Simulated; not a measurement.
# AlP (F-43m): the gap up the ladder of methods, part 2 of 2

Wanted: a ladder of band gaps for AlP (F-43m), from density functionals to G0W0.

Density functionals, hybrids and G0W0, plane waves, PAW. Known limits of the many-body steps: finite bands, screening cutoff and k mesh; no spin-orbit coupling in G0W0.

So far. Step 6 (DDH-PBE0 on the 4×4×4 mesh): Over mesh and listed points the gap is 2.262 eV, from k = Γ to k = (-0.500, -0.500, 0.000). The least direct gap found is 4.059 eV, at k = Γ. DDH-PBE0 against PBE0: 2.262 − 2.986 = −0.724 eV, with the same mesh, files and cutoff, and both edges at the same k points. Step 7 (G0W0@PBE, 6×6×6 mesh, 263 empty bands, screening to 200 …): Over 9 of 16 irreducible mesh points the G0W0 gap is 2.387 eV, from k = Γ to k = (0.000, -0.500, -0.500).

In doubt: masses and optical values from hybrid runs of this build are listed as unsure (step 8), which bears on the screening that GW takes from such a start.

**8. G0W0@HSE06, 6×6×6 mesh, 122 empty bands, screening to 120 eV, PAW set soft_1 files**

This step: G0W0 on HSE06, plane waves, PAW; PAW set soft_1.

The input, input.yaml:

```yaml
crystal:
  lattice:
    - [0.0, 2.736483713, 2.736483713]
    - [2.736483713, 0.0, 2.736483713]
    - [2.736483713, 2.736483713, 0.0]
  atoms:
    - { symbol: Al, position: [0.0, 0.0, 0.0] }
    - { symbol: P, position: [0.75, 0.75, 0.75] }
kpoints:
  mp_grid: { grid: [6, 6, 6] }
hamiltonian:
  xc: hse06
  pseudopotentials: { kind: paw, paw: { folder: soft_1 } }
scf:
  occupations: { method: fixed }
gw:
  n_empty_bands: 122
  ecut_chi: 120
  qp_bands: [v2, c2]
  qp_kpoints: band_edges
  screening: { model: contour_deformation }
```

The run is started by

```
dft run input.yaml --threads 3 --pin off --max-ram 92160MiB --backend cuda --events-out ev --progress --plain --runs-dir out --devices 1 --max-vram 13GiB
```

Numbers of over 12 decimals in the logs are rounded to 6 here.

What it wrote:

```text
GPUs: using 1 of 1 available (devices: 1).
[...]
GPU FFT provider: cuFFT
GPU libraries: cuBLAS 13.8.2, cuFFT 12.4.0, cuSOLVER 12.3.4
Crystal: 2 atoms, lattice volume = 40.983 Å³
Basis set: ecut = 420 eV, 821 PW (Γ)
Bands: 8, of which v1, the nominal top of the filled ones, is band 4 counted from 1 (3 counted from 0)
Symmetry: 24 space group operations
[...]
k-points: 16 of 216 (time reversal used)
[...]
1     5      9.0050    -7.2724    -4.0162   -11.3969  0.7984     9.1134     9.1133  root
     1     6     10.4518    -6.1907    -4.2905   -10.5835  0.7872    10.5542    10.5540  root
[...]
12     3      2.1985   -15.6424     1.9745   -13.3555  0.7692     1.8849     1.8861  root
    12     4      2.1985   -15.6424     1.9745   -13.3555  0.7692     1.8849     1.8861  root
    12     5      6.7727    -5.1677    -3.5400    -8.7242  0.8124     6.7893     6.7893  root
    12     6      7.7376    -5.9991    -3.6525    -9.7477  0.8089     7.8338     7.8337  root
[key lines of the parts left out:]
Free energy (F): -1295.445653 eV
Fermi energy:    4.492730 eV
```

It took 33 s on 1 × NVIDIA H100 80GB HBM3 (shared by 6 runs) with 3 threads of AMD EPYC 7R13 (Zen 3), shared host; peak memory 1.2 GiB; 38 s of CPU time.

Numbers from this step:

* bands summed: 126
* RPA ε∞ on this mesh (eigenvalues): 6.517, 6.517, 6.517
* plane waves in the screening matrix: 113
* G0W0 gap over the corrected points: 2.635 eV
* k of the valence top: 0, 0, 0
* k of the conduction bottom: 0, -0.5, -0.5
* starting gap on the mesh: 2.280 eV
* Z at the valence top: 0.7865
* Z at the conduction bottom: 0.8124
* least direct G0W0 gap over the corrected points: 4.621 eV

Over 9 of 16 irreducible mesh points the G0W0 gap is 2.635 eV, from k = Γ to k = (0.000, -0.500, -0.500). The HSE06 gap of this run on the mesh is 2.280 eV. The two states that bound the G0W0 gap lie that far apart at the start, so the correction of the gap is 2.635 − 2.280 = +0.355 eV. G0W0@HSE06 against G0W0@PBE with 126 bands (a further run, in the table below): 2.635 − 2.306 = +0.329 eV, with the same mesh, files and cutoffs, and both edges at the same k points.

**9. G0W0@LDA, 6×6×6 mesh, 122 empty bands, screening to 120 eV, PAW set soft_1 files**

This step: G0W0 on LDA, plane waves, PAW; PAW set soft_1.

Changes to input.yaml since step 8:

```diff
@@ -11,4 +11,4 @@
 hamiltonian:
-  xc: hse06
-  pseudopotentials: { kind: paw, paw: { folder: soft_1 } }
+  xc: lda
+  pseudopotentials: { kind: paw, paw: { folder: soft_1 }, xc_functional: pbe }
 scf:
```

What it wrote:

```text
GPUs: using 1 of 1 available (devices: 1).
[...]
GPU FFT provider: cuFFT
GPU libraries: cuBLAS 13.8.2, cuFFT 12.4.0, cuSOLVER 12.3.4
Crystal: 2 atoms, lattice volume = 40.983 Å³
Basis set: ecut = 420 eV, 821 PW (Γ)
Bands: 8, of which v1, the nominal top of the filled ones, is band 4 counted from 1 (3 counted from 0)
Symmetry: 24 space group operations
[...]
k-points: 16 of 216 (time reversal used)
[...]
1     6      9.6829    -6.3555    -4.6230   -11.4838  0.7585    10.1925    10.1882  root
[...]
12     3      2.6899   -15.5828     2.1266   -12.8693  0.7393     2.0971     2.1030  root
    12     4      2.6899   -15.5828     2.1266   -12.8693  0.7393     2.0971     2.1030  root
    12     5      6.2460    -5.3568    -3.7011    -9.3501  0.7886     6.5390     6.5382  root
    12     6      7.1214    -6.1809    -3.8531   -10.4557  0.7845     7.5448     7.5430  root
[key lines of the parts left out:]
SCF converged after 6 iterations
Free energy (F): -1240.026577 eV
Fermi energy:    4.790763 eV
```

Run time: 13 s. Hardware: 1 × NVIDIA H100 80GB HBM3 (shared by 6 runs) with 3 threads; peak memory 1 GiB.

Numbers from this step:

| Property | Result |
| --- | --- |
| bands summed | 126 |
| RPA ε∞ on this mesh (eigenvalues) | 8.875, 8.875, 8.875 |
| plane waves in the screening matrix | 113 |
| G0W0 gap over the corrected points | 2.249 eV |
| k of the valence top | 0, 0, 0 |
| k of the conduction bottom | 0, -0.5, -0.5 |
| starting gap on the mesh | 1.455 eV |
| Z at the valence top | 0.7592 |
| Z at the conduction bottom | 0.7886 |
| least direct G0W0 gap over the corrected points | 4.094 eV |

Over 9 of 16 irreducible mesh points the G0W0 gap is 2.249 eV, from k = Γ to k = (0.000, -0.500, -0.500). The LDA gap of this run on the mesh is 1.455 eV. The two states that bound the G0W0 gap lie that far apart at the start, so the correction of the gap is 2.249 − 1.455 = +0.794 eV. G0W0@LDA against G0W0@HSE06 with 126 bands: 2.249 − 2.635 = −0.386 eV, with the same mesh, files and cutoffs, and both edges at the same k points.

**10. All levels together**

Each gap is the least one over the points named; times are wall times on shared hosts, not benchmarks. A G0W0 time includes the run's own self-consistent start. Runs with listed points see these and the mesh alone, so an edge that moves elsewhere is missed. Rows marked * are further runs, not shown as steps, whose inputs differ from the G0W0 step on the same start in the columns given; solver thresholds can differ too. Symmetry makes (-0.500, -0.500, 0.000) and (0.000, -0.500, -0.500) one point.

```csv
level,mesh,"files, cutoff","bands summed, screening",points,gap (eV),valence top,conduction bottom,least direct gap (eV),time
LDA,8×8×8,"soft_1 PAW, 420 eV",-,mesh and listed points,1.459,Γ,"(-0.500, -0.500, 0.000)",3.042,6.4 s
PBE,8×8×8,"soft_1 PAW, 420 eV",-,mesh and path,1.595,Γ,"(-0.500, -0.500, 0.000)",3.248,7.3 s
HSE06,4×4×4,"soft_1 PAW, 420 eV",-,mesh and listed points,2.287,Γ,"(-0.500, -0.500, 0.000)",4.212,17 s
PBE0,4×4×4,"soft_1 PAW, 420 eV",-,mesh and listed points,2.986,Γ,"(-0.500, -0.500, 0.000)",4.916,11 s
DDH-PBE0,4×4×4,"soft_1 PAW, 420 eV",-,mesh and listed points,2.262,Γ,"(-0.500, -0.500, 0.000)",4.059,13 s
G0W0@PBE*,6×6×6,"soft_1 PAW, 420 eV","47, 60 eV",9 of 16 irreducible mesh points,2.098,Γ,"(0.000, -0.500, -0.500)",4.097,9.4 s
G0W0@PBE*,6×6×6,"soft_1 PAW, 420 eV","126, 120 eV",9 of 16 irreducible mesh points,2.306,Γ,"(0.000, -0.500, -0.500)",4.200,18 s
G0W0@PBE,6×6×6,"soft_1 PAW, 420 eV","267, 200 eV",9 of 16 irreducible mesh points,2.387,Γ,"(0.000, -0.500, -0.500)",4.229,25 s
G0W0@PBE*,4×4×4,"soft_1 PAW, 420 eV","126, 120 eV",6 of 8 irreducible mesh points,2.261,Γ,"(0.000, -0.500, -0.500)",4.187,13 s
G0W0@HSE06,6×6×6,"soft_1 PAW, 420 eV","126, 120 eV",9 of 16 irreducible mesh points,2.635,Γ,"(0.000, -0.500, -0.500)",4.621,33 s
G0W0@LDA,6×6×6,"soft_1 PAW, 420 eV","126, 120 eV",9 of 16 irreducible mesh points,2.249,Γ,"(0.000, -0.500, -0.500)",4.094,13 s
```

**11. Summary of results**

```json
{
 "LDA, over mesh and listed points": "1.459 eV",
 "PBE, over mesh and path": "1.595 eV",
 "HSE06, over mesh and listed points": "2.287 eV",
 "PBE0, over mesh and listed points": "2.986 eV",
 "DDH-PBE0, over mesh and listed points": "2.262 eV",
 "G0W0@PBE (267 bands, 6×6×6), over 9 of 16 irreducible mesh points": "2.387 eV",
 "G0W0@HSE06, over 9 of 16 irreducible mesh points": "2.635 eV",
 "G0W0@LDA, over 9 of 16 irreducible mesh points": "2.249 eV",
 "known limits": "finite bands, screening cutoff and k mesh; no spin-orbit coupling in G0W0"
}
```

**Reading.** The rows run from 1.459 eV (LDA) to 2.986 eV (PBE0). They differ in mesh, bands and screening cutoff of G0W0 and the points over which the gap was sought as well as in level, so only pairs that share these are like for like. PBE against LDA: 1.595 − 1.459 = +0.136 eV, with the same mesh, files and cutoff, and both edges at the same k points. PBE0 against HSE06: 2.986 − 2.287 = +0.699 eV, with the same mesh, files and cutoff, and both edges at the same k points. DDH-PBE0 against PBE0: 2.262 − 2.986 = −0.724 eV, with the same mesh, files and cutoff, and both edges at the same k points. G0W0@HSE06 against G0W0@PBE with 126 bands: 2.635 − 2.306 = +0.329 eV, with the same mesh, files and cutoffs, and both edges at the same k points. G0W0@LDA against G0W0@HSE06 with 126 bands: 2.249 − 2.635 = −0.386 eV, with the same mesh, files and cutoffs, and both edges at the same k points. The dielectric-dependent hybrid took 0.124 of exact exchange, against 0.25 in PBE0. G0W0@PBE (267 bands, 6×6×6) moves the gap of its own start on the mesh by 2.387 − 1.592 = +0.795 eV, between the same two levels. Both edges that PBE shows over mesh and path lie at k points where levels were corrected. Levels at other points were not corrected, so a lower G0W0 gap elsewhere in the zone is not ruled out. G0W0@HSE06 moves the gap of its own start on the mesh by 2.635 − 2.280 = +0.355 eV, between the same two levels. Both edges that HSE06 shows over mesh and listed points lie at k points where levels were corrected. Levels at other points were not corrected, so a lower G0W0 gap elsewhere in the zone is not ruled out. G0W0@LDA moves the gap of its own start on the mesh by 2.249 − 1.455 = +0.794 eV, between the same two levels. Both edges that LDA shows over mesh and listed points lie at k points where levels were corrected. Levels at other points were not corrected, so a lower G0W0 gap elsewhere in the zone is not ruled out. For G0W0@PBE: from 47 bands and 60 eV to 267 bands and 200 eV the gap moves by 2.387 − 2.098 = +0.289 eV (rung by rung 2.098, 2.306, 2.387 eV); bands and screening cutoff rise together, so their parts are not told apart. A line in one over the bands through the two highest rungs gives 2.387 + (2.387 − 2.306) × 126 / (267 − 126) = 2.459 eV, and through the pair below 2.306 + (2.306 − 2.098) × 47 / (126 − 47) = 2.430 eV. The two agree within 0.03 eV and the same two states bound the gap in each rung, so 2.459 eV is taken as an estimate of the limit on this mesh. The other G0W0 rows are shown at one basis each (126 bands), so their distance from the limit is not known here. With the 4×4×4 mesh in place of the 6×6×6 mesh and all else as in the G0W0@PBE row with 126 bands, the gap differs by 2.261 − 2.306 = −0.045 eV, and that of the start by 1.571 − 1.592 = −0.021 eV. The G0W0 runs are scalar-relativistic. G0W0@PBE runs of this series with other atomic data on the same mesh, not shown as steps, give 2.281 eV (hard PAW, 900 eV, 130 bands, screening to 120 eV; the table's row with the same empty bands and screening cutoff has 2.306 eV); where bands and cutoffs differ too, the part of the files is not isolated.

[Paths, hosts, dates, memory and timing lines, banners, echoed tables and standing remarks are left out of the program output.]

[Logs are printed without paths, hosts, clocks, repeated set-up lines and the standing remarks that a program may print on its own settings, such as how far it seeks lower states.]

[Runs of the session that timed out or met a known fault of the program may be left out.]

[Cells called generated may have been cut or substituted from an entry of the Crystallography Open Database or the Materials Project.]

[Hosts, paths, dates, database ids (printed as entryN), source tags and the programs' standing remarks are cut or masked in the printed files.]

[Where an RPA ε∞ is given, it is that of the G0W0 mesh and is not shown converged in it. Names of k-points follow the symmetry that the program found, which can be lower than the space group named. Band edges on a path are those of the sampled points; other points can move an edge, and change direct to indirect where valleys lie close.]

[Hybrid gaps are those of their k-mesh and are not shown converged in it.]
